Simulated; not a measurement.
# Lattice dynamics of Rb (Im-3m, 1 atom in the cell), part 2 of 2

Aim: the vibrations of Rb (Im-3m, 1 atom in the cell), their spectra, and whether the structure is stable.

DFT PBEsol, scalar-relativistic, plane waves, PAW.

So far. Step 3 (Tight relaxation): The forces vanish by symmetry and the pressure is -0.002 GPa, within the tolerances set. The cell now holds 86.32 Å³/atom. The relaxed cell has a = 5.568 Å (conventional setting).

The database entry behind the starting cell lists a temperature near 78 K, so it need not match the best structure at ambient conditions.

## (4) Response at finite wavevector

Stability and thermal properties need the whole zone. Linear response on a 4×4×4 q mesh gives force constants as far as a supercell of that size would.

input.yaml reads:

```yaml
crystal:
  lattice:
    - [-2.7840585533, 2.7840585533, 2.7840585533]
    - [2.7840585533, -2.7840585533, 2.7840585533]
    - [2.7840585533, 2.7840585533, -2.7840585533]
  atoms:
    - { symbol: Rb, position: [0.0, 0.0, 0.0] }
kpoints:
  mp_grid: { grid: [16, 16, 16] }
hamiltonian:
  xc: pbesol
scf:
  occupations: { method: methfessel_paxton, width: 0.2 }
output:
  eigenvalues: true
phonons:
  method: dfpt
  qmesh: [4, 4, 4]
  temperatures: { t_max: 1000, t_step: 50 }
  qpath:
    path:
      - [[0.0, 0.0, 0.0], [0.5, -0.5, 0.5], [0.0, 0.0, 0.5], [0.0, 0.0, 0.0], [0.25, 0.25, 0.25], [0.5, -0.5, 0.5]]
      - [[0.25, 0.25, 0.25], [0.0, 0.0, 0.5]]
    npoints: 10
```

Started as:

```sh
dft run input.yaml --threads 4 --pin off --max-ram 7168MiB --backend cpu --events-out ev --progress --plain --runs-dir out
```

Numbers of over 12 decimals in the logs are rounded to 6 here.

The log of the run:

```text
[...]
Crystal: 1 atoms, lattice volume = 86.317 Å³
Basis set: ecut = 420 eV, 1721 PW (Γ), exchange–correlation on 72×72×72 points (8 copies of the dense FFT grid, shifted against one another)
Bands: 9, of which v1, the nominal top of the filled ones, is band 5 counted from 1 (4 counted from 0)
Symmetry: 48 space group operations
k-points: 145 of 4096
[...]
SCF iter   1: F=—  HF=-3216.991810 eV  |F-HF|=—  |Δ(HF+E_count)|=         —  Δρ=6.30e-4  dr2=1.27e-4  ethr=1.77e-3  ⟨swp⟩=7.2  Hψ=10476  notcnv=0
[...]
SCF iter   9: F=-3216.992497 eV  HF=-3216.992497 eV  |F-HF|=1.36e-12  |Δ(HF+E_count)|=  1.41e-11  S|Δr|=    0.00e0  Δρ=1.34e-8  dr2=2.09e-13  ethr=1.00e-12  ⟨swp⟩=6.3  Hψ=5329  notcnv=0
SCF 1 converged in 9 iterations: F = -3216.992497 eV  dr2 = 2.09e-13
[...]
NSCF: frozen V_eff on 145 k-points
[...]
DFPT response loops at q = (0, 0, 0) (fractional): preconditioner auto → Kerker (q_TF=auto, 1.872 Å⁻¹) (partly filled bands, converged f_vac=0.000); β = 1.00, the filter's whole step (`scf.mixing.beta` (0.50) is not read by the response loops under this deck's `scf.mixing.preconditioner`; to damp them name `kerker` or `kerker_dos`, under which they read `scf.mixing.beta`, and type it under 1.00, their step now; both keys bind the ground state too); Broyden in place of MSR1
[...]
SCF converged after 9 iterations
[...]
Free energy (F): -3216.992497 eV
[...]
Internal energy: -3216.992852 eV  (E = F + TS)
E sigma→0 (E₀):  -3216.992586 eV
Entropy (-TS):   0.000355 eV (0.355 meV/atom)
Fermi energy:    2.102262 eV
[...]
--- Band table (eV; the first three rows and the last of 145) ---
[...]
--- Phonons (Γ-DFPT): 1 representative perturbation + reference (Σ response iterations 3) ---
  ASR residual: 1.880e-6 → 0.000e0 eV/Å²; symmetrization residual: 2.405e-16 eV/Å²
  ASR residual per site (eV/Å²): 1.88e-6
  Γ frequencies (cm⁻¹): 0.00 0.00 0.00
--- Phonons (arbitrary-q DFPT): 8 irreducible q on the 4×4×4 mesh ---
  q = [0.0000, 0.0000, 0.0000] (star 1, of the zone-centre solve; hermiticity 1.80e-11, symmetrization 1.28e-10): -0.00 -0.00 -0.00
  q = [0.0000, 0.0000, 0.2500] (star 12, 2 solved perturbations in 3336 linear systems a pass and spin channel, the states on 2176 of 4096 k-point pairs; hermiticity 4.60e-12, symmetrization 2.14e-12): 6.70 21.67 34.53
[...]
q = [0.2500, 0.2500, 0.2500] (star 2, 1 solved perturbation on 589 of 4096 k-point pairs; hermiticity 8.06e-13, symmetrization 1.06e-12): 37.07 37.07 37.07
[...]
sum rule: each row above includes the acoustic sum rule's correction from the zone centre's row sums; it moved no ω² by more than (0.08 cm⁻¹)²
  mesh force constants: q→R imaginary residual 0.00e0; ASR residual 1.880e-6 → 0.000e0 eV/Å²; symmetrization residual 2.776e-16 eV/Å²
  interpolated dispersion: 62 rows × 3 modes
  density of states and harmonic sums: on the 16×16×16 q-mesh, interpolated from the force constants of a 4×4×4 supercell (no non-analytic term)
  largest difference from the sums on the solved wave vectors: F 9.65e-3 eV, S 1.36e-5 and C_V 3.98e-6 eV/K
  zero-point energy: 0.005903 eV/cell   skipped modes (ω ≤ 0): 3   left out of the sums: 2.44e-4 of the cell's modes: C_V's classical limit lies that fraction below 3 k_B per atom; for a crystal, a wire or a layer, F and S can be off by more, and a phonons.interpolated_qmesh denser along its periods is the remedy for the sampling
```

The job ended after 4.2 min (4 threads of Arm Neoverse V1, shared host; peak memory 4.6 GiB).

The column dr2 measures how far the density is from self-consistency, as an energy; F and HF (Harris–Foulkes) agree once it is small.

This step gave:

```
sum-rule residual before enforcement                    : 1.88e-6 eV/Å²
lowest frequency on the path                            : 0 cm⁻¹
highest frequency on the path or at a solved wavevector : 49.7 cm⁻¹
mean frequency                                          : 31.7 cm⁻¹
Debye temperature (second moment)                       : 63 K
logarithmic mean frequency                              : 29 cm⁻¹
lowest mode on the q mesh (acoustic modes at Γ apart)   : 6.7 cm⁻¹
zero-point energy per atom                              : 5.9 meV
heat capacity at 300 K                                  : 24.88 J/(mol atoms K)
vibrational entropy at 300 K                            : 74.16 J/(mol atoms K)
```

Frequencies (cm⁻¹) solved at each irreducible wavevector; negative means imaginary. Frequencies by wavevector, by row:

| q in reciprocal lattice units | star | mode 1 | mode 2 | mode 3 |
| --- | --- | --- | --- | --- |
| 0 0 0 | 1 | 0 | 0 | 0 |
| 0 0 0.25 | 12 | 6.7 | 21.7 | 34.5 |
| 0 0 -0.5 | 6 | 9.1 | 30.8 | 49.7 |
| 0 0.25 0.25 | 24 | 18.6 | 34.6 | 45.5 |
| 0.25 0.25 0.25 | 2 | 37.1 | 37.1 | 37.1 |
| 0.25 0.25 -0.25 | 6 | 31.5 | 31.5 | 34.8 |
| 0.25 -0.5 -0.5 | 12 | 31.9 | 39.2 | 47.8 |
| -0.5 -0.5 -0.5 | 1 | 46.1 | 46.1 | 46.1 |

Interpolated from a 4×4×4 q mesh. The phonon branches at the labelled points (cm⁻¹):

| point | branch 1 | branch 2 | branch 3 |
| --- | --- | --- | --- |
| Γ | 0 | 0 | 0 |
| halfway | 32 | 32 | 35 |
| H | 46 | 46 | 46 |
| halfway | 32 | 39 | 48 |
| N | 9 | 31 | 50 |
| halfway | 7 | 22 | 34 |
| Γ | 0 | 0 | 0 |
| halfway | 20 | 20 | 40 |
| P | 37 | 37 | 37 |
| halfway | 24 | 44 | 44 |
| H | 46 | 46 | 46 |
| jump to P | 37 | 37 | 37 |
| halfway | 22 | 34 | 47 |
| N | 9 | 31 | 50 |

The phonon branches as a text plot (rows in cm⁻¹):

```
     49 |                ******                               ***
     47 |          ******      *                        ***
     45 |         ** **         *            **     **** *  **
     42 |        *     *                    *  *   *    *
     40 |        *     **                  *     **        *
     38 |       *        *
     36 |       *       * *                     *      *   **
     34 |     **                 *        *    *           * **
     32 |     **         * **                 *  *             *
     30 |    *               ***                      *         *
     28 |                       * *      *   *              *
     26 |    *            *                       *          *
     24 |   *                               *        *
     22 |                        * *               *
     20 |   *                           *  *        *
     18 |                         *                           *
     16 |  *               *        *     *
     13 |  *                       *
     11 |                   *            *                     *
      9 | *                  ****   *  *                        *
      7 | *                      *   *  *
      5 |                         ** *
      3 |                           *  *
      1 |*                           **
         Γ           H       N        Γ         P        H|P    N
```

Tetrahedra on a 16×16×16 mesh, mean over bins of 1 cm-1. Interpolated from a 4×4×4 q mesh. The phonon density of states by wavenumber; read off at these points:

wavenumber (cm⁻¹), phonon density of states (1/cm⁻¹/cell) and a bar:
```
      0.5      0.000 
      2.5      0.001 
      5.5      0.005 #
      7.5      0.012 ##
      9.5      0.028 #####
     12.5      0.042 #######
     14.5      0.051 ########
     16.5      0.060 ##########
     19.5      0.079 #############
     21.5      0.065 ###########
     23.5      0.058 #########
     26.5      0.058 #########
     28.5      0.063 ##########
     30.5      0.080 #############
     31.5      0.091 ###############
     33.5      0.085 ##############
     35.5      0.082 #############
     37.5      0.075 ############
     40.5      0.068 ###########
     42.5      0.075 ############
     44.5      0.110 ##################
     46.5      0.183 ##############################
     47.5      0.101 #################
     49.5      0.014 ##
```

Second derivatives of the energy by pair, one row for each kind of neighbour of each atom listed. Each entry sums the pair over the periodic images of the supercell that the q mesh stands for, and in a polar crystal it holds the long-range dipole part too. Force constants by pair, by row:

| atom | neighbour | distance (Å) | third of the trace (eV/Å²) | along the pair's line (eV/Å²) |
| --- | --- | --- | --- | --- |
| Rb1 | itself | 0 | 0.3601 | – |
| Rb1 | Rb | 4.822 | -0.0412 | -0.1359 |
| Rb1 | Rb | 5.568 | -0.0085 | -0.022 |

Harmonic thermodynamic functions per atom, from the density of states. Interpolated from a 4×4×4 q mesh. Thermodynamic functions, by row:

| T (K) | F_vib (meV/atom) | S (J/mol-atom/K) | C_V (J/mol-atom/K) |
| --- | --- | --- | --- |
| 0 | 5.9 | 0 | 0 |
| 50 | -1.83 | 30.41 | 23.09 |
| 100 | -22.34 | 46.98 | 24.45 |
| 200 | -80.89 | 64.08 | 24.82 |
| 300 | -152.9 | 74.16 | 24.88 |
| 400 | -233.6 | 81.32 | 24.91 |
| 500 | -320.9 | 86.88 | 24.92 |
| 600 | -413.4 | 91.42 | 24.92 |
| 700 | -510.2 | 95.27 | 24.93 |
| 800 | -610.7 | 98.6 | 24.93 |
| 900 | -714.4 | 101.5 | 24.93 |
| 1000 | -821 | 104.2 | 24.93 |

Harmonic mean-square displacement, third of the trace. Interpolated from a 4×4×4 q mesh. Mean square displacements, by row:

| T (K) | Rb1 U_eq (Å²) |
| --- | --- |
| 0 | 0.00777 |
| 100 | 0.06576 |
| 300 | 0.196 |
| 600 | 0.3918 |

Symmetry leaves 8 wavevectors to solve. The lowest mode among them, the acoustic zeros apart, lies at q = (0, 0, 0.25) and is real, 6.7 cm⁻¹.

## (5) Outcome

```
space group after relaxation (within 0.01 Å)            : Im-3m
volume per atom                                         : 86.3 Å³
electronic character                                    : no gap on this mesh
lowest mode on the q mesh (acoustic modes at Γ apart)   : 6.7 cm⁻¹
highest frequency on the path or at a solved wavevector : 49.7 cm⁻¹
zero-point energy per atom                              : 5.9 meV
heat capacity at 300 K                                  : 24.9 J/(mol atoms K)
vibrational entropy at 300 K                            : 74.2 J/(mol atoms K)
Debye temperature (second moment)                       : 63 K
imaginary modes on the 4×4×4 q mesh                     : none
```

The structure is a minimum as far as tested: no mode is imaginary at the 8 irreducible wavevectors of the 4×4×4 mesh, and the softest away from the acoustic zeros lies at 7 cm⁻¹. With no gap, or one that is small against the smearing, the frequencies hang on the k mesh and the smearing, most of all near Kohn anomalies. These are harmonic frequencies at zero temperature: anharmonic shifts, linewidths and thermal expansion are left out.

[Logs are printed without paths, hosts, clocks, repeated set-up lines and the standing remarks that a program may print on its own settings, such as how far it seeks lower states.]

[Hosts, paths, dates, database ids (printed as entryN), source tags and the programs' standing remarks are cut or masked in the printed files.]
